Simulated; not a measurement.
# TiO2 (model structure) sheet: optical absorption

A sheet has no bulk dielectric constant, so the results for TiO2 (model structure) are given per area. The cell was made here by substitution or stacking, whether or not such a phase is known.

Method: DFT, PBE, plane-wave PAW, default files, scalar-relativistic, independent-particle optical response without local fields.

This is a report of a sequence of runs, with most program output left out.

## (1) The starting structure

The cell holds 3 atoms: 1 Ti and 2 O. Cell: a = 2.776 Å, b = 2.776 Å, c = 28.343 Å, α = 90.0°, β = 90.0°, γ = 120.0°. All S replaced by O in a single layer of TiS2. Vacuum lies along c. The height across the vacuum is the one that the program set for its solve, not the one typed.

## (2) Relaxation

The structure was built or cut out here, so it is relaxed before any spectrum is computed.

This step: DFT, PBE, plane-wave PAW, default files, scalar-relativistic, relaxation.

input.yaml

```yaml
crystal:
  lattice:
    - [2.77577665, 0.0, 0.0]
    - [-1.38788833, 2.40389309, 0.0]
    - [0.0, 0.0, 18.80316428]
  atoms:
    - { symbol: Ti, position: [0.0, 0.0, 0.50007482] }
    - { symbol: O, position: [0.66666667, 0.33333333, 0.5603973] }
    - { symbol: O, position: [0.33333333, 0.66666667, 0.4396027] }
  periodic: [true, true, false]
kpoints:
  mp_grid: { grid: [11, 11, 1] }
scf:
  occupations: { method: fermi_dirac, width: 0.05 }
hamiltonian:
  xc: pbe
  pseudopotentials: { kind: paw }
output:
  forces: true
  stress: true
relax:
  f_tol: 0.02
  max_steps: 50
  cell: {}
```

Started as:

```console
$ dft run input.yaml --threads 4 --pin off --max-ram 8192MiB --backend cpu --events-out ev --progress --plain --runs-dir out
```

The job ended after 11 s (4 threads of Intel Xeon 6975P-C (Granite Rapids), shared host; peak memory 0.49 GiB; 29 s of CPU time).

With the open boundary the program solves in a cell lengthened to 28.3 Å along the normal; volumes below are of that cell.

The steps of the relaxation:

```
step  energy less that of the first step (eV)  largest force component (eV/Å)  volume (Å³)
   1                                   0.0000                          1.8243       189.12
   2                                  -0.6243                          0.2591       207.94
   3                                  -0.6689                          0.0736       214.99
   4                                  -0.6697                          0.0267       216.48
   5                                  -0.6697                          0.0015       216.63
  6*                                  -0.7224                          0.0009       216.63
   7                                  -0.7245                          0.0014       218.94
   8                                  -0.7243                          0.0025       219.32
  9*                                  -0.7262                          0.0024       219.32
```

Relaxation steps marked * repeat the geometry before them on a plane-wave basis chosen anew for their cell, so energy and pressure can jump there.

The run keeps the 6 symmetry operations that it works with, so distortions that break them were not tested.

```
cell as run  before  after  change
      a (Å)   2.776  2.989  +7.7 %
      b (Å)   2.776  2.989  +7.7 %
```

The atoms that moved most (Å, along periodic axes as changes of fractional coordinates times the final cell, across vacuum about the mean position):

```
atom     dx     dy      dz  length
  O3  0.000  0.000   0.171   0.171
  O2  0.000  0.000  -0.170   0.170
```

Final coordinates:

```cif
data_structure
_symmetry_space_group_name_H-M 'P 1'
_symmetry_Int_Tables_number 1
_cell_length_a 2.9892
_cell_length_b 2.9892
_cell_length_c 28.3426
_cell_angle_alpha 90.000
_cell_angle_beta 90.000
_cell_angle_gamma 120.000
_cell_volume 219.32
loop_
_atom_site_label
_atom_site_type_symbol
_atom_site_fract_x
_atom_site_fract_y
_atom_site_fract_z
_atom_site_occupancy
Ti1 Ti 0.00000 0.00000 0.33173 1
O2 O 0.66667 0.33333 0.36578 1
O3 O 0.33333 0.66667 0.29768 1
```

The relaxation ends with a largest force component of 0.0024 eV/Å.

## (3) Ground state and bands

First the ground state: is it a metal or has it a gap?

This step: DFT, PBE, plane-wave PAW, default files, scalar-relativistic, ground state.

The cell differs from the one that the last finished run ended in (c 28.343 → 16.930 Å).

input.yaml

```yaml
crystal:
  lattice:
    - [2.9891907318, 3.1e-09, 0.0]
    - [-1.4945953686, 2.588715109, 0.0]
    - [0.0, 0.0, 16.93]
  atoms:
    - { symbol: Ti, position: [0.0, 0.0, 0.500000151] }
    - { symbol: O, position: [0.6666666667, 0.3333333333, 0.5570020487] }
    - { symbol: O, position: [0.3333333333, 0.6666666667, 0.4429979513] }
kpoints:
  mp_grid: { grid: [10, 10, 1] }
  band_path:
    path:
      - [0.0, 0.0, 0.0]
      - [0.5, 0.0, 0.0]
      - [0.33333333, 0.33333333, 0.0]
      - [0.0, 0.0, 0.0]
    npoints: 20
scf:
  occupations: { method: fermi_dirac, width: 0.05 }
  n_extra_bands: 7
hamiltonian:
  xc: pbe
  pseudopotentials: { kind: paw }
output:
  forces: true
  stress: true
  populations: true
  write_bands: true
  write_density: true
  write_potential: true
  elf: true
  volumetric_format: npy
```

The job ended after 1.4 s (4 threads; peak memory 0.44 GiB; 3.5 s of CPU time).

Numbers from this step:

* free energy: -3638.3184 eV
* Fermi energy: -2.904 eV
* gap by band count: 2.720 eV
* electrons: 24
* symmetry operations: 12
* gap on the k-mesh: 2.720 eV
* gap on the path: 2.706 eV
* least direct gap on the path: 2.891 eV

There is a gap, 2.71 eV on the path, so no carriers' term is needed.

The electronic bands at the labelled points (eV, zero at the Fermi level; v1 is the highest filled band, c1 the lowest empty one):

```
  point     v4     v3     v2     v1    c1    c2    c3    c4
      Γ  -5.01  -2.04  -1.57  -1.57  1.32  1.32  3.02  5.50
halfway  -4.38  -3.42  -2.39  -1.44  1.71  2.17  2.74  4.53
      M  -3.94  -3.08  -2.60  -2.04  1.56  2.35  2.42  4.93
halfway  -3.39  -3.33  -2.88  -2.14  1.63  2.43  2.50  4.93
      K  -4.16  -2.83  -2.83  -2.46  1.53  2.59  2.59  4.89
halfway  -4.23  -3.30  -2.89  -1.41  2.01  2.14  2.62  4.67
      Γ  -5.01  -2.04  -1.57  -1.57  1.32  1.32  3.02  5.50
```

ELF in the ca plane at fractional y = 0.000, with atoms of Ti within 0.2 Å of it. It is the smooth field of the valence electrons, not physical close to the nuclei.

Values, 5 rows by 16 columns, each cell a mean:
```
0.00 0.00 0.00 0.00 0.00 0.00 0.05 0.35 0.42 0.06 0.01 0.00 0.00 0.00 0.00 0.00
0.00 0.00 0.00 0.00 0.00 0.02 0.34 0.32 0.25 0.42 0.05 0.00 0.00 0.00 0.00 0.00
0.00 0.00 0.00 0.00 0.00 0.04 0.48 0.49 0.38 0.57 0.08 0.00 0.00 0.00 0.00 0.00
0.00 0.00 0.00 0.00 0.00 0.01 0.23 0.27 0.27 0.27 0.03 0.00 0.00 0.00 0.00 0.00
0.00 0.00 0.00 0.00 0.00 0.00 0.03 0.36 0.39 0.04 0.01 0.00 0.00 0.00 0.00 0.00
```
Atoms in or near the plane, at fractional coordinates: Ti at (0.50, 0.00).

Electrostatic potential energy in the ca plane at fractional y = 0.000, with atoms of Ti within 0.2 Å of it. With pseudopotentials it is smooth inside the atoms' cores, unlike the true potential.

Ten even steps from '0' (-34 eV) to '9' (4 eV), each cell a mean:
```
99999999999999999986100037999999999999999999
99999999999999999997410268999999999999999999
99999999999999999998765688999999999999999999
99999999999999999998877889999999999999999999
99999999999999999998877788999999999999999999
99999999999999999998633478999999999999999999
99999999999999999987200058999999999999999999
99999999999999999986000037999999999999999999
```
Atoms in or near the plane, at fractional coordinates: Ti at (0.50, 0.00).

## (4) Spectrum

With the density converged, the vertical transitions are summed over the zone.

This step: DFT, PBE, plane-wave PAW, default files, scalar-relativistic, independent-particle optical response without local fields.

input.yaml, the sections that differ from step 3:

```yaml
kpoints:
  mp_grid: { grid: [10, 10, 1] }
scf:
  occupations: { method: fixed }
output:
  optics:
    e_range: [0, 12]
    de: 0.05
    sigma: 0.15
    nscf_kmesh: { grid: [18, 18, 1] }
    bands: { spectra_wanted_up_to: 12 }
# crystal, hamiltonian: as in step 3
```

Run time: 7 s. Hardware: 4 threads; peak memory 0.69 GiB; 23 s of CPU time.

Read-outs, printed or worked out from the files:

```
static polarisability along x                         : 2.304 Å
onset (0.5 % absorbance, or the direct gap if higher) : 2.891 eV
strongest absorbance peak                             : 7.126 eV
peak absorbance                                       : 17.62 %
least direct gap on the mesh                          : 2.891 eV
bands summed                                          : 27
spectra valid up to                                   : 16.39 eV
program's estimate of the k-sum error in Im epsilon   : 0.06 %
electrons in the f-sum                                : 10.17
```

The absorbance of the free sheet, E ∥ x or y has structure finer than the step of the table below, so its rows give means over 0.25 eV, whole bins alone (the curve runs from 0 to 12 eV). Peaks (eV: height): 4.400: 12.0, 5.500: 8.45, 7.150: 17.6, 7.950: 14.1, 9.750: 6.92.

Table of absorbance of the free sheet, E ∥ x or y by photon energy; means over each step:

```
photon energy (eV)  absorbance of the free sheet, E ∥ x or y (%)
              2.25                                             0
              2.50                                       0.00350
              2.75                                         0.454
              3.00                                          2.74
              3.25                                          4.93
              3.50                                          5.86
              3.75                                          6.18
              4.00                                          5.03
              4.25                                          9.37
              4.50                                          10.6
              4.75                                          7.14
              5.00                                          7.39
              5.25                                          6.34
              5.50                                          7.82
              5.75                                          5.74
              6.00                                          12.2
              6.25                                          13.2
              6.50                                          13.1
              6.75                                          13.9
              7.00                                          16.7
              7.25                                          15.9
              7.50                                          10.3
              7.75                                          10.1
              8.00                                          12.6
              8.25                                          5.71
              8.50                                          4.39
              8.75                                          5.53
              9.00                                          4.17
              9.25                                          3.44
              9.50                                          3.97
              9.75                                          6.20
             10.00                                          3.10
             10.25                                          1.59
             10.50                                          1.38
             10.75                                          1.26
             11.00                                          1.13
             11.25                                          1.07
             11.50                                          1.06
             11.75                                          1.06
```

The Im polarisability per area, E ∥ x or y has structure finer than the step of the table below, so its rows give means over 0.25 eV, whole bins alone (the curve runs from 0 to 12 eV). Peaks (eV: height): 3.650: 3.06, 4.400: 4.89, 5.500: 2.64, 6.100: 4.48, 7.100: 4.77, 7.950: 3.27, 9.750: 1.20.

Table of Im polarisability per area, E ∥ x or y by photon energy; means over each step:

```
photon energy (eV)  Im polarisability per area, E ∥ x or y (Å)
              2.25                                           0
              2.50                                     0.00210
              2.75                                       0.255
              3.00                                        1.47
              3.25                                        2.50
              3.50                                        2.80
              3.75                                        2.77
              4.00                                        2.08
              4.25                                        3.84
              4.50                                        4.16
              4.75                                        2.55
              5.00                                        2.51
              5.25                                        2.03
              5.50                                        2.43
              5.75                                        1.67
              6.00                                        3.68
              6.25                                        3.86
              6.50                                        3.66
              6.75                                        3.80
              7.00                                        4.54
              7.25                                        4.16
              7.50                                        2.43
              7.75                                        2.29
              8.00                                        2.87
              8.25                                        1.17
              8.50                                       0.850
              8.75                                        1.05
              9.00                                       0.762
              9.25                                       0.606
              9.50                                       0.685
              9.75                                        1.07
             10.00                                       0.505
             10.25                                       0.248
             10.50                                       0.209
             10.75                                       0.186
             11.00                                       0.163
             11.25                                       0.151
             11.50                                       0.146
             11.75                                       0.144
```

Table of Re polarisability per area, E ∥ x or y by photon energy:

photon energy (eV), Re polarisability per area, E ∥ x or y (Å) and a bar from the least value:
```
     0.00       2.30 ####################
     0.25       2.31 ####################
     0.50       2.33 ####################
     0.75       2.36 ####################
     1.00       2.40 #####################
     1.25       2.46 #####################
     1.50       2.55 #####################
     1.75       2.66 ######################
     2.00       2.81 ######################
     2.25       3.02 #######################
     2.50       3.37 #########################
     2.75       4.16 ############################
     3.00       4.60 ##############################
     3.25       4.07 ############################
     3.50       3.28 ########################
     3.75       2.32 ####################
     4.00       2.91 #######################
     4.25       3.65 ##########################
     4.50       0.67 #############
     4.75       0.73 #############
     5.00       1.08 ###############
     5.25       1.13 ###############
     5.50       1.32 ################
     5.75       1.66 #################
     6.00       2.89 #######################
     6.25       0.81 ##############
     6.50       0.67 #############
     6.75       0.56 #############
     7.00      -0.02 ##########
     7.25      -1.98 ##
     7.50      -2.10 #
     7.75      -0.99 ######
     8.00      -2.20 #
     8.25      -2.40 
     8.50      -1.45 ####
     8.75      -1.29 #####
     9.00      -1.38 ####
     9.25      -1.06 ######
     9.50      -0.72 #######
     9.75      -1.07 ######
    10.00      -1.30 #####
    10.25      -1.00 ######
    10.50      -0.79 #######
    10.75      -0.68 #######
    11.00      -0.58 ########
    11.25      -0.49 ########
    11.50      -0.41 #########
    11.75      -0.34 #########
    12.00      -0.27 #########
```

## (5) Static response with local fields

Perturbation theory gives the static response with local fields and the functional's kernel, and it needs no empty bands.

This step: DFT, PBE, plane-wave PAW, default files, scalar-relativistic, static field response by perturbation theory with local fields.

input.yaml, the sections that differ from step 4:

```yaml
crystal:
  lattice:
    - [2.9891907318, 3.1e-09, 0.0]
    - [-1.4945953686, 2.588715109, 0.0]
    - [0.0, 0.0, 16.93]
  atoms:
    - { symbol: Ti, position: [0.0, 0.0, 0.500000151] }
    - { symbol: O, position: [0.6666666667, 0.3333333333, 0.5570020487] }
    - { symbol: O, position: [0.3333333333, 0.6666666667, 0.4429979513] }
  periodic: [true, true, false]
dielectric: {}
# kpoints, scf, hamiltonian: as in step 4
# output: removed
```

It took 16 s on 4 threads; peak memory 0.89 GiB.

This step gave:

- static polarisability along x: 2.265 Å

Polarisability per area with local fields (Å):

```
2.26 0.00 0.00
0.00 2.26 0.00
0.00 0.00 0.24
```

Diagonal elements. Born, by row:

```
atom  Z*xx (e)  Z*yy (e)  Z*zz (e)
 Ti1      7.03      7.03     0.698
  O2    -3.515    -3.515    -0.349
  O3    -3.515    -3.515    -0.349
```

The principal values of the polarisability per area with local fields are 0.24, 2.26 and 2.26 Å.

## (6) Outcome

| Quantity | Value |
| --- | --- |
| gap on the path | 2.71 eV |
| least direct gap on the path | 2.89 eV |
| static polarisability along x | 2.30 Å |
| onset (0.5 % absorbance, or the direct gap if higher) | 2.89 eV |
| strongest absorbance peak | 7.13 eV |
| peak absorbance | 17.6 % |
| static polarisability along x (static response with local fields) | 2.26 Å |

What this shows: At this level (PBE, independent particles) the TiO2 sheet has a static in-plane polarisability of 2.30 Å (2.26 Å with local fields) and absorbs 0.0 % of green light at normal incidence. The gap is indirect (2.71 eV), so absorption without phonons can begin only at the direct gap of 2.89 eV. Lines 0.15 eV wide carry a tail of absorption under the direct gap, past the threshold already at 2.78 eV. In the base run the highest peak of the absorbance is 17.6 % of normally incident light, at 7.13 eV (E ∥ x, up to 12 eV). With local fields and the functional's kernel the static response is 2.26 against 2.30 for independent particles (-2 %). In the base spectrum excitons and phonon-assisted transitions are missing, and so are local fields; PBE gaps are as a rule too small, which pulls the onset down and the polarisability up. In the base run ε includes the program's bounded estimate of what the bands above those summed add. In the base run the cell is 16.9 Å high, and the in-plane polarisability is (ε − 1) times that height over 4π; a run in another cell uses its own height.

[Logs are printed without paths, hosts, clocks, repeated set-up lines and the standing remarks that a program may print on its own settings, such as how far it seeks lower states.]

[Hosts, paths, dates, database ids (printed as entryN), source tags and the programs' standing remarks are cut or masked in the printed files.]
